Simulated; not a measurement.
## Angle-resolved view of four-layer PtSeS

Wanted: the bands by layer, the work function or ionisation potential, and valence spectra of four-layer PtSeS. Spin–orbit coupling is left out of the bands unless a step names it.

Main program and level: unnamed code; DFT, PBEsol, plane-wave PAW, default files, scalar-relativistic, in the first sound run; inputs show where later runs differ.

## Step 1: The starting structure

The cell holds 12 atoms: 4 S, 4 Pt and 4 Se. Its edges and angles: a = 3.628 Å, b = 3.628 Å, c = 33.822 Å, α = 90.0°, β = 90.0°, γ = 120.0°. It derives from PtSeS. How the cell was made: sheets cut from a layered crystal; 4 sheets. Regions: L1, 1 atom (1 S); L2, 1 atom (1 Pt); L3, 1 atom (1 Se); mid, 2 atoms (1 Se and 1 S); rest, 7 atoms (2 S, 3 Pt and 2 Se). Vacuum lies along c.

## Step 2: Bands by layer

This is the main run. States are solved along the surface zone's path and weighed by where they lie along the normal, since photoemission sees the top layers.

input.yaml reads:

```yaml
crystal:
  lattice:
    - [3.628034766, 0.0, 0.0]
    - [-1.814017383, 3.1419702732, 0.0]
    - [0.0, 0.0, 33.8218928306]
  atoms:
    - { symbol: S, position: [0.6666666667, 0.3333333333, 0.7400844079] }
    - { symbol: Pt, position: [0.3333333333, 0.6666666667, 0.7047812482] }
    - { symbol: Se, position: [0.0, 0.0, 0.6666512389] }
    - { symbol: S, position: [0.6666666667, 0.3333333333, 0.60469321] }
    - { symbol: Pt, position: [0.3333333333, 0.6666666667, 0.570085807] }
    - { symbol: Se, position: [0.0, 0.0, 0.5314846425] }
    - { symbol: S, position: [0.6666666667, 0.3333333333, 0.4685266989] }
    - { symbol: Pt, position: [0.3333333333, 0.6666666667, 0.4340011807] }
    - { symbol: Se, position: [0.0, 0.0, 0.3953796971] }
    - { symbol: S, position: [0.6666666667, 0.3333333333, 0.3335030273] }
    - { symbol: Pt, position: [0.3333333333, 0.6666666667, 0.2991417692] }
    - { symbol: Se, position: [0.0, 0.0, 0.2594346084] }
kpoints:
  mp_grid: { grid: [12, 12, 1] }
scf:
  occupations: { method: fermi_dirac, width: 0.02 }
  n_extra_bands: 13
hamiltonian:
  xc: pbesol
  pseudopotentials: { kind: paw }
output:
  forces: true
  write_potential: true
  volumetric_format: []
  dos:
    projected: true
    de: 0.05
    e_range: [-30, 12]
    method: { smearing: { sigma: 0.12, scheme: gaussian } }
  eigenstates:
    kpoints:
      - [0.33333333, 0.33333333, 0.0]
      - [0.3125, 0.3125, 0.0]
      - [0.29166667, 0.29166667, 0.0]
      - [0.27083333, 0.27083333, 0.0]
      - [0.25, 0.25, 0.0]
      - [0.22916667, 0.22916667, 0.0]
      # [... 30 more points ...]
      - [0.375, 0.25, 0.0]
      - [0.35416667, 0.29166667, 0.0]
    e_range: [-8.0, 6.0]
    unfold:
      supercell_matrix: [[1, 0, 0], [0, 1, 0], [0, 0, 1]]
      layers:
        axis: 3
        edges: [0.141168, 0.364441, 0.395347, 0.604172, 0.635672, 0.85835]
efield:
  axis: 3
  dipole_correction: true
```

Started as:

```
$ dft run input.yaml --threads 8 --pin off --max-ram 20480MiB --backend cpu --events-out ev --progress --plain --runs-dir out
```

Numbers of over 12 decimals in the logs are rounded to 6 here.

What it wrote:

```text
scf.n_extra_bands = 13 over 80 filled bands (N_el = 160.0): the run solves 93 bands
Engine: dft, aarch64-unknown-linux-gnu
Pseudopotentials: kind: paw
Pseudopotential: S, paw, valence charge 6, recommended cutoff 420 eV (normal), S.paw
Pseudopotential: Pt, paw, valence charge 18, recommended cutoff 420 eV (normal), Pt.paw
Pseudopotential: Se, paw, valence charge 16, recommended cutoff 420 eV (normal), Se.paw
Functional definition: PBEsol
  exchange = pbesol_x
  correlation = pbesol_c
Crystal: 12 atoms, lattice volume = 385.542 Å³
Basis set: ecut = 420 eV, 7445 PW (Γ), exchange–correlation on 50×50×480 points (8 copies of the dense FFT grid, shifted against one another)
Bands: 93, of which v1, the nominal top of the filled ones, is band 80 counted from 1 (79 counted from 0)
Symmetry: 6 space group operations
Space group: P3m1 (ITA 156), of the structure as read, at distance tolerance 7.3e-5 Å
k-points: 19 of 144 (time reversal used)
Non-local potential: S, projectors of the file, l = 0: 2, l = 1: 2, l = 2: 2
Non-local potential: Pt, projectors of the file, l = 0: 3, l = 1: 2, l = 2: 2, l = 3: 1
Non-local potential: Se, projectors of the file, l = 0: 2, l = 1: 2, l = 2: 3, l = 3: 1
PAW form: soft (Blöchl's): semilocal exchange-correlation on the pseudo side does not see the compensation charge
PAW frozen core: S, regenerated for the run's functional, and the local potential with it (the file was generated under x = pbe(κ = 0.804, μ = 0.219515), c = pbe(β = 0.066725))
PAW frozen core: Pt, regenerated for the run's functional, and the local potential with it (the file was generated under x = pbe(κ = 0.804, μ = 0.219515), c = pbe(β = 0.066725))
PAW frozen core: Se, regenerated for the run's functional, and the local potential with it (the file was generated under x = pbe(κ = 0.804, μ = 0.219515), c = pbe(β = 0.066725))
PAW one-centre angular grid: S, 110 points (default); XC on 64 Gauss nodes
PAW one-centre angular grid: Pt, 590 points (default); XC on 64 Gauss nodes
PAW one-centre angular grid: Se, 590 points (default); XC on 64 Gauss nodes
Initial density: superposition of atomic densities (neutral atoms: chi_scale 0, normalization atom), corrected by the library's trained network
Initial wavefunctions: pseudopotential atomic-orbital guess
Functional: x = pbesol(κ = 0.804, μ = 0.123457), c = pbesol(β = 0.046)
SCF iter   1: F=—  HF=-74776.315273 eV  |F-HF|=—  |Δ(HF+E_count)|=         —  Δρ=3.89e-3  dr2=2.68e-1  ethr=1.77e-3  p=-0.081 e·Å  D=-3.80e-2 V/Å  ΔV_dip=1.29 eV  dr2_dipole=1.35e-1  V_vac-E_F(+/−)=5.65/4.36 eV  ⟨swp⟩=7.8  Hψ=7129  notcnv=0  defer=13
efield: sawtooth ramp at fractional position 0.9498 (placed from the atoms, in the widest stretch of the axis that holds none; the zero of the levels goes with the place), width 0.1000; the density the first Hamiltonian is built on has a dipole p = -0.081 e·Å; the dipole correction subtracts the counter field D = -3.80e-2 V/Å, which shifts the + side's vacuum level by +1.29 eV against the − side's; the planar-averaged density in the ramp window peaks in size at 1.8e-5 e/Å³
preconditioner: auto → LDOS  [insulator: Δε(μ)=0.067 eV  Ē_g=8.854 eV  σ=0.020 eV  W_gap=0.60  n_scr=102 (ndim 8)  ℏωp=17.7 eV  f_vac=0.440  D(μ)=2.98/eV (n_scr^D=12)  ε∞_Penn≈5.0  β→1.0]
SCF iter   2: F=—  HF=-74776.371311 eV  |F-HF|=—  |Δ(HF+E_count)|=   5.60e-2  Δρ=4.95e-3  dr2=6.01e-1  ethr=1.68e-4  p=-0.051 e·Å  D=-2.39e-2 V/Å  ΔV_dip=0.81 eV  dr2_dipole=8.18e-2  V_vac-E_F(+/−)=5.10/4.29 eV  ⟨swp⟩=3.1  Hψ=3099  notcnv=0  defer=95
SCF iter   3: F=—  HF=-74776.336806 eV  |F-HF|=—  |Δ(HF+E_count)|=   3.45e-2  Δρ=2.97e-3  dr2=3.05e-1  ethr=1.68e-4  p=-0.100 e·Å  D=-4.70e-2 V/Å  ΔV_dip=1.59 eV  dr2_dipole=4.60e-2  V_vac-E_F(+/−)=5.90/4.31 eV  ⟨swp⟩=3.2  Hψ=2680  notcnv=0  defer=95
SCF iter   4: F=—  HF=-74776.308787 eV  |F-HF|=—  |Δ(HF+E_count)|=   2.80e-2  Δρ=9.10e-4  dr2=2.40e-2  ethr=1.68e-4  p=-0.082 e·Å  D=-3.87e-2 V/Å  ΔV_dip=1.31 eV  dr2_dipole=9.81e-3  V_vac-E_F(+/−)=5.62/4.31 eV  ⟨swp⟩=2.3  Hψ=2273  notcnv=0  defer=95
SCF iter   5: F=—  HF=-74776.306987 eV  |F-HF|=—  |Δ(HF+E_count)|=   1.80e-3  Δρ=2.85e-4  dr2=1.48e-3  ethr=1.50e-5  p=-0.077 e·Å  D=-3.62e-2 V/Å  ΔV_dip=1.22 eV  dr2_dipole=4.57e-4  V_vac-E_F(+/−)=5.53/4.31 eV  ⟨swp⟩=2.0  Hψ=2407  notcnv=0  defer=95
SCF iter   6: F=—  HF=-74776.306862 eV  |F-HF|=—  |Δ(HF+E_count)|=   1.25e-4  Δρ=1.11e-4  dr2=1.63e-4  ethr=9.25e-7  p=-0.076 e·Å  D=-3.58e-2 V/Å  ΔV_dip=1.21 eV  dr2_dipole=3.90e-5  V_vac-E_F(+/−)=5.52/4.31 eV  ⟨swp⟩=2.0  Hψ=2459  notcnv=0  defer=95
SCF iter   7: F=—  HF=-74776.306870 eV  |F-HF|=—  |Δ(HF+E_count)|=   7.19e-6  Δρ=5.85e-5  dr2=4.66e-5  ethr=1.02e-7  p=-0.076 e·Å  D=-3.58e-2 V/Å  ΔV_dip=1.21 eV  dr2_dipole=9.72e-6  V_vac-E_F(+/−)=5.52/4.31 eV  ⟨swp⟩=2.1  Hψ=2355  notcnv=0  defer=95
SCF iter   8: F=—  HF=-74776.307124 eV  |F-HF|=—  |Δ(HF+E_count)|=   2.55e-4  Δρ=1.93e-5  dr2=7.09e-6  ethr=2.92e-8  p=-0.076 e·Å  D=-3.57e-2 V/Å  ΔV_dip=1.21 eV  dr2_dipole=3.80e-7  V_vac-E_F(+/−)=5.52/4.31 eV  ⟨swp⟩=2.0  Hψ=2199  notcnv=0  defer=95
SCF iter   9: F=—  HF=-74776.307127 eV  |F-HF|=—  |Δ(HF+E_count)|=   2.27e-6  Δρ=7.85e-6  dr2=6.09e-7  ethr=4.43e-9  p=-0.076 e·Å  D=-3.56e-2 V/Å  ΔV_dip=1.21 eV  dr2_dipole=6.94e-9  V_vac-E_F(+/−)=5.52/4.31 eV  ⟨swp⟩=1.9  Hψ=1917  notcnv=0  defer=95
SCF iter  10: F=-74776.307127 eV  HF=-74776.307127 eV  |F-HF|=6.80e-8  |Δ(HF+E_count)|=   4.68e-7  Δρ=2.76e-6  dr2=4.92e-8  ethr=6.25e-11  p=-0.076 e·Å  D=-3.56e-2 V/Å  ΔV_dip=1.21 eV  dr2_dipole=2.45e-9  V_vac-E_F(+/−)=5.52/4.31 eV  ⟨swp⟩=18.5  Hψ=15426  notcnv=0
SCF 1 converged in 10 iterations: F = -74776.307127 eV  dr2 = 4.92e-8
  greatest PAW one-centre occupation: 1.000 electrons in one spin orbital (limit 2), on the Pt atom at site 4 (counted from 0), in its partial waves of l = 0
NSCF: frozen V_eff on 38 k-points
efield: sawtooth ramp at fractional position 0.9498 (kept from the solve that this one continues, or follows in the run), width 0.1000; the density the first Hamiltonian is built on has a dipole p = -0.076 e·Å; the dipole correction subtracts the counter field D = -3.56e-2 V/Å, which shifts the + side's vacuum level by +1.21 eV against the − side's; the planar-averaged density in the ramp window peaks in size at 8.2e-6 e/Å³
WARN: The output density's exchange-correlation potential varies sharply where the density is thin. Do not read a vacuum level from v_tot or v_xc, or from such a field of the output density. On a cell that repeats whose density bears no net charge and no dipole along the vacuum's axis use v_es (v_loc + v_h of the components); under efield.dipole_correction with no amplitude use v_es + v_field, which holds any externa [...]
SCF converged after 10 iterations
Free energy (F): -74776.307127 eV
Harris-Foulkes:  -74776.307127 eV  (|F-HF|=6.80e-8)
Internal energy: -74776.303104 eV  (E = F + TS)
E sigma→0 (E₀):  -74776.305116 eV
Entropy (-TS):   -0.004023 eV (-0.335 meV/atom)
Fermi energy:    5.452615 eV
Dipole field:    D = -0.035587 V/Å  (p = -0.075824 e·Å, saw-weighted, corrected)
Work function:   Φ+ = 5.5176 eV   Φ− = 4.3140 eV
Levels:          The Fermi level and band energies are counted from a zero that moves with the ramp; work functions are not
--- Per-component energies (eV) ---
  E_band       = -3715.028884
  E_kinetic    = 3457.703803
  E_local      = -267139.753256  (includes V_loc(G=0)·N_el)
  E_nonlocal   = -1443.405568
  E_hartree    = 131843.836553
  E_xc         = -1843.313845
  E_vxc        = -1957.165891  (∫ρ·V_xc dr)
  E_paw        = -47075.615061  (= ΣΔE_a)
  E_vpaw       = -318.596638  (= ΣTr[D̂ρ^β])
  E_aug_tail   = -0.001579  (compensation charges beyond the density's cutoff)
  E_efield     = 0.001349  (sawtooth field / dipole correction)
  E_vefield    = -1.549131  (∫n·V_field dr)
  E_ewald      = 107418.814976
  E_core_change = 5.429524  (= ΣΔE_core)
  E_smearing   = -0.004023  (= −TS)
  E_closure    = -0.000000  (closes the sum)
  Σ components = -74776.307127   (vs F -74776.307127, Δ=0.00e0)
--- Forces (eV/Å), atoms counted from 1 ---
  atom   1  S     -0.00000000     0.00000000     0.06431700
  atom   2  Pt     0.00000000    -0.00000000     0.11449694
  atom   3  Se     0.00000000     0.00000000     0.07780713
  atom   4  S     -0.00000000     0.00000000     0.01598710
  atom   5  Pt     0.00000000    -0.00000000    -0.01260616
  atom   6  Se     0.00000000    -0.00000000    -0.05570614
  atom   7  S     -0.00000000    -0.00000000     0.10261732
  atom   8  Pt     0.00000000    -0.00000000    -0.01197738
  atom   9  Se     0.00000000     0.00000000    -0.04427343
  atom  10  S     -0.00000000     0.00000000    -0.03380824
  atom  11  Pt    -0.00000000     0.00000000    -0.18318714
  atom  12  Se     0.00000000    -0.00000000    -0.03371292
  max |Σ_I F_I| component: 4.59e-5 eV/Å
--- Band table (eV; the first three rows and the last of 19) ---
  k-point 0: bands = [... 76 lower, 4.3252, 4.3252, 4.9275, 5.7031, 6.5344, 6.5344, 7.0017, 7.0017, ... 9 higher]
  k-point 1: bands = [... 76 lower, 4.3994, 4.7511, 5.1499, 5.4827, 6.3749, 6.3847, 6.7110, 6.8859, ... 9 higher]
  k-point 2: bands = [... 76 lower, 4.3486, 4.5307, 4.9103, 5.3352, 6.0571, 6.1103, 6.4338, 6.6474, ... 9 higher]
  k-point 18: bands = [... 76 lower, 3.2242, 3.3805, 3.5041, 3.9270, 5.2859, 5.7729, 6.0192, 6.3605, ... 9 higher]
```

Elapsed: 42 s, on 8 threads of Arm Neoverse V2, shared host; peak memory 2.4 GiB.

Numbers from this step:

```
free energy                                    : -74776.3071 eV
energy at zero smearing                        : -74776.3051 eV
smearing term TS                               : 0.004023 eV
Fermi energy                                   : 5.453 eV
symmetry operations                            : 6
zero of energy                                 : Fermi level
share of occupied states in no projected shell : 0.0105 of the occupied states in the window
DOS at the Fermi level                         : 3.445 states/eV/cell
work function, upper face                      : 5.518 eV
work function, lower face                      : 4.313 eV
```

A(k,E), total over k along the path and E. Zero: Fermi level.

Values in eV⁻¹, 12 rows by 16 columns, each cell a mean:
```
0.9 0.9 0.7 0.2 1.1 2.4 2.1 2.2 2.8 2.2 2.2 2.6 2.6 1.4 1.0 0.9
0.1 0.1 0.1 0.1 0.1 0.4 1.7 1.1 0.2 0.1 0.1 0.2 0.2 0.1 0.1 0.1
2.7 2.3 2.1 2.5 2.3 3.2 4.2 3.8 2.6 2.5 2.7 2.9 3.4 3.2 2.4 2.7
2.7 3.4 4.1 3.2 4.0 4.2 3.3 3.6 4.7 3.6 3.3 3.9 4.2 3.5 3.6 2.7
2.0 1.8 1.6 2.1 1.9 2.4 1.7 2.0 1.9 1.9 1.5 0.9 0.3 0.7 1.8 2.1
0.9 1.5 2.1 3.7 4.4 3.5 4.2 4.0 3.8 3.8 2.2 1.2 0.8 0.5 1.1 0.8
5.0 3.6 4.6 5.8 5.8 5.8 6.2 6.0 5.8 6.9 5.9 3.1 2.2 3.4 4.0 4.9
4.7 6.8 7.0 4.4 3.3 3.9 3.3 3.6 3.9 3.0 4.9 8.4 8.7 7.3 6.1 4.7
6.2 4.6 3.3 3.5 3.3 6.0 7.5 7.0 4.9 4.4 5.8 7.4 8.8 8.3 7.3 6.5
5.9 6.8 6.6 6.4 6.0 2.5 1.2 1.5 3.8 4.9 4.0 3.4 3.3 4.8 5.8 5.8
4.4 4.9 6.0 6.5 5.0 4.1 3.4 3.6 4.3 6.4 6.6 6.1 5.9 5.5 4.7 4.4
7.2 5.6 5.2 4.6 5.0 6.3 6.7 6.7 5.7 4.3 4.0 3.1 1.7 2.4 4.8 7.1
```
Columns: k along the path (Å⁻¹) from 0 to 2.73; rows upwards: E (eV) from -7.7 to 4.59.

A(k,E), top over k along the path and E. Zero: Fermi level.

Ten even steps from '0' (0.0 eV⁻¹) to '9' (3.7 eV⁻¹), each cell a mean:
```
000000000000110000011211100000
000000000000000000000000000000
000000000000000000000000000000
000000000001321000000011000000
222212222344344222233334322112
223342133322113432222221234222
222123321210000132111111111222
111010111000000001110000000011
000000001221011110000000000000
000022234421111232211000000000
223212564467777656521111001322
422124422223542223464111244334
344443100132114200124543312333
223564343400000233234679765322
344211100000110000222466665543
542000003677888753344323344345
565665675100000143333344432455
002343322110001112333211125310
344444542221111223444444532343
543335466889999766532211223345
343432221111111111222100001343
000000000000000000001233334200
```
Columns: k along the path (Å⁻¹) from 0 to 2.73; rows upwards: E (eV) from -7.7 to 4.59.

A(k,E), middle over k along the path and E. Zero: Fermi level.

Values in eV⁻¹, 12 rows by 16 columns, each cell a mean:
```
0.4 0.4 0.3 0.1 0.1 0.7 0.5 0.6 0.9 0.7 0.8 0.9 0.8 0.4 0.4 0.4
0.1 0.0 0.0 0.0 0.0 0.2 0.7 0.5 0.1 0.0 0.1 0.1 0.1 0.0 0.1 0.1
1.2 1.1 1.1 1.2 1.0 1.2 1.4 1.3 1.0 1.1 1.2 1.1 1.3 1.3 1.1 1.2
1.0 1.3 1.5 1.1 1.6 1.7 1.4 1.6 1.9 1.4 1.3 1.6 1.9 1.4 1.4 1.0
0.9 0.7 0.7 0.8 0.7 1.0 0.7 0.8 0.8 0.8 0.7 0.4 0.1 0.4 0.8 0.9
0.2 0.5 0.7 1.3 1.5 1.0 1.4 1.2 1.1 1.1 0.8 0.5 0.4 0.2 0.4 0.2
2.2 1.5 1.9 2.4 2.5 2.3 2.5 2.3 2.5 3.1 2.4 1.0 0.6 1.3 1.5 2.2
1.9 2.9 3.3 2.1 1.4 1.8 1.5 1.7 1.7 1.3 2.1 3.8 3.6 3.1 2.6 1.9
2.7 1.9 1.4 1.4 1.1 2.8 3.8 3.5 2.1 2.0 2.6 3.5 4.3 4.0 3.5 2.9
2.9 3.2 2.7 2.8 3.0 1.2 0.5 0.7 1.9 2.2 1.8 1.4 1.1 1.7 2.3 2.8
1.3 1.9 2.4 2.8 2.0 1.2 0.7 0.9 1.6 2.8 2.7 2.6 2.7 2.5 2.1 1.3
3.7 2.7 2.7 2.4 2.4 3.4 3.7 3.7 2.9 2.1 1.9 1.3 0.6 0.9 2.1 3.6
```
Columns: k along the path (Å⁻¹) from 0 to 2.73; rows upwards: E (eV) from -7.7 to 4.59.

A(k,E), bottom over k along the path and E. Zero: Fermi level.

Values in eV⁻¹, 12 rows by 16 columns, each cell a mean:
```
0.30 0.34 0.34 0.10 0.69 1.04 0.88 0.94 1.27 0.97 0.96 1.02 1.15 0.83 0.47 0.30
0.02 0.02 0.02 0.02 0.03 0.17 0.62 0.43 0.06 0.03 0.03 0.05 0.06 0.03 0.02 0.02
0.43 0.27 0.21 0.34 0.18 0.45 0.88 0.69 0.38 0.34 0.41 0.45 0.51 0.50 0.35 0.42
0.66 0.89 1.04 0.69 1.15 1.35 1.05 1.17 1.34 0.97 1.02 1.27 1.45 1.23 0.89 0.66
0.81 0.75 0.71 0.91 0.63 0.44 0.30 0.36 0.38 0.58 0.54 0.30 0.09 0.25 0.83 0.87
0.07 0.17 0.32 0.55 0.67 0.53 0.69 0.60 0.65 0.59 0.37 0.12 0.07 0.05 0.06 0.06
1.12 0.81 0.99 1.77 2.08 1.87 1.74 1.76 1.91 2.17 1.47 0.60 0.41 0.55 0.88 1.11
1.19 1.65 1.76 0.87 0.76 1.08 1.25 1.18 1.06 0.56 1.24 2.19 1.78 1.50 1.43 1.20
1.33 1.23 0.86 0.90 0.54 1.31 1.64 1.57 0.84 1.11 1.40 1.95 2.63 2.38 1.87 1.38
1.93 1.92 1.81 1.69 1.82 0.70 0.21 0.32 1.13 1.30 0.93 0.89 0.97 1.62 1.82 1.96
0.97 1.24 1.65 1.68 0.92 0.61 0.44 0.50 0.69 1.43 1.84 1.72 1.46 1.23 1.10 0.99
1.93 1.49 1.37 1.27 1.80 2.08 2.18 2.14 2.00 1.43 1.10 0.66 0.24 0.45 1.27 1.92
```
Columns: k along the path (Å⁻¹) from 0 to 2.73; rows upwards: E (eV) from -7.7 to 4.59.

Peaks of A(k,E) at the labelled points: for each region the eleven nearest the zero at most, each over 6 % of that point's highest, and the highest may be left out; weight and spread sum the levels within three half widths or 0.3 eV, so near peaks share levels. Peaks of the spectral function, the first 40 of 132 rows:

```csv
point,weight on,E (eV),A (1/eV),weight near the peak,rms spread of levels (eV)
K,total,-2.22,8.336,5,0.198
K,total,-2.08,8.229,4,0.156
K,total,-1.96,7.726,3,0.115
K,total,-1.52,6.599,1,0
K,total,-0.16,6.439,1,0
K,total,0.32,6.803,2,0.123
K,total,0.56,6.768,2,0.123
K,total,0.9,6.571,1,0
K,total,1.34,6.689,1,0
K,total,1.68,6.667,2,0.153
K,total,1.98,6.73,1,0
K,top,-2.36,1.057,0.961,0.208
K,top,-2.22,1.743,1.144,0.186
K,top,-2.06,1.812,0.952,0.115
K,top,-1.94,3.844,0.952,0.115
K,top,-1.52,5.333,0.834,0
K,top,0.32,1.174,0.34,0.123
K,top,0.56,1.181,0.34,0.123
K,top,0.9,2.534,0.395,0
K,top,1.34,2.209,0.331,0
K,top,1.68,2.083,0.711,0.152
K,top,1.98,2.642,0.4,0
K,middle,-2.22,3.251,2.344,0.197
K,middle,-2.08,4.774,1.816,0.151
K,middle,-1.96,2.934,1.326,0.101
K,middle,-1.52,0.923,0.125,0
K,middle,-0.16,1.543,0.233,0
K,middle,0.32,3.761,1.134,0.123
K,middle,0.56,3.816,1.134,0.123
K,middle,0.9,1.639,0.236,0
K,middle,1.34,2.578,0.388,0
K,middle,1.68,1.932,0.753,0.148
K,middle,1.98,3.156,0.473,0
K,bottom,-2.5,3.116,1.863,0.185
K,bottom,-2.36,2.954,1.65,0.175
K,bottom,-2.24,2.742,1.241,0.157
K,bottom,-2.08,1.312,0.898,0.121
K,bottom,-0.16,4.333,0.687,0
K,bottom,0.32,1.342,0.411,0.123
K,bottom,0.56,1.512,0.411,0.123
```

The DOS has structure finer than the step of the table below, so its rows give means over 1 eV, whole bins alone (the curve runs from -18.1 to 4.33 eV). Peaks (eV: height): total -6.7: 12.8, -4.7: 14.5, -3.6: 15.6, -2.2: 11.3; Pt 5d -6.7: 6.54, -4.6: 9.29, -3.7: 11.2, 0.6: 2.97; S 3p -7.5: 2.91, -7.0: 3.38, -6.2: 3.27, -1.9: 3.83; Se 4p -7.0: 3.23, -2.8: 3.01, -2.1: 3.50, 0.6: 2.94; Pt 6s -15.1: 0.661, -7.6: 0.801, -5.1: 0.396, -3.6: 0.612.

* holds the states left over by the projection beside any projected weight of its own. Table of DOS by E, zero at the Fermi level; means over each step; 7 of 8 lines; values in states/eV/cell:

```csv
E (eV),total,Pt 5d,S 3p,Se 4p,Pt 6s,S 3s,Se 4s
-17,8.0e-4,0,3.9e-6,5.1e-6,2.9e-4,2.2e-4,2.8e-4
-16,0.912,0.00639,0.0139,0.0191,0.270,0.262,0.339
-15,3.34,0.112,0.0926,0.0962,0.537,0.918,1.57
-14,8.50,0.762,0.130,0.185,0.297,3.19,3.89
-13,3.24,0.318,0.0435,0.0353,0.0497,1.99,0.792
-12,0.00994,2.3e-4,1.7e-4,2.3e-5,7.0e-5,0.00532,0.00405
-11,0,0,0,0,0,0,0
-10,0,0,0,0,0,0,0
-9,0.00139,3.4e-4,4.2e-4,4.1e-4,2.0e-4,1.1e-5,8.0e-6
-8,3.11,0.828,0.967,0.866,0.354,0.0357,0.0352
-7,10.9,4.63,2.94,2.69,0.395,0.0884,0.0999
-6,10.3,4.93,2.34,2.20,0.316,0.188,0.195
-5,11.5,6.46,2.06,2.02,0.283,0.265,0.207
-4,10.7,7.12,1.45,1.47,0.247,0.140,0.104
-3,10.9,5.62,2.11,2.42,0.275,0.133,0.135
-2,9.84,3.00,3.29,3.06,0.0704,0.104,0.0830
-1,4.29,0.843,1.76,1.44,0.0279,0.0479,0.0383
0,2.88,0.918,0.798,0.879,0.0162,0.101,0.0760
1,7.68,2.28,2.17,2.58,0.0718,0.153,0.116
2,5.92,1.52,1.89,2.13,0.0404,0.0578,0.0433
3,0.121,0.0196,0.0255,0.0283,0.00303,0.00122,5.8e-4
```

(Part 1 of 2 ends here.)

[Logs are printed without paths, hosts, clocks, repeated set-up lines and the standing remarks that a program may print on its own settings, such as how far it seeks lower states.]

[Hosts, paths, dates, database ids (printed as entryN), source tags and the programs' standing remarks are cut or masked in the printed files.]

[Maps of the electrostatic potential energy from the program leave out the sawtooth potential of an applied field or a dipole correction, so their vacuum need not be flat; work functions include it.]
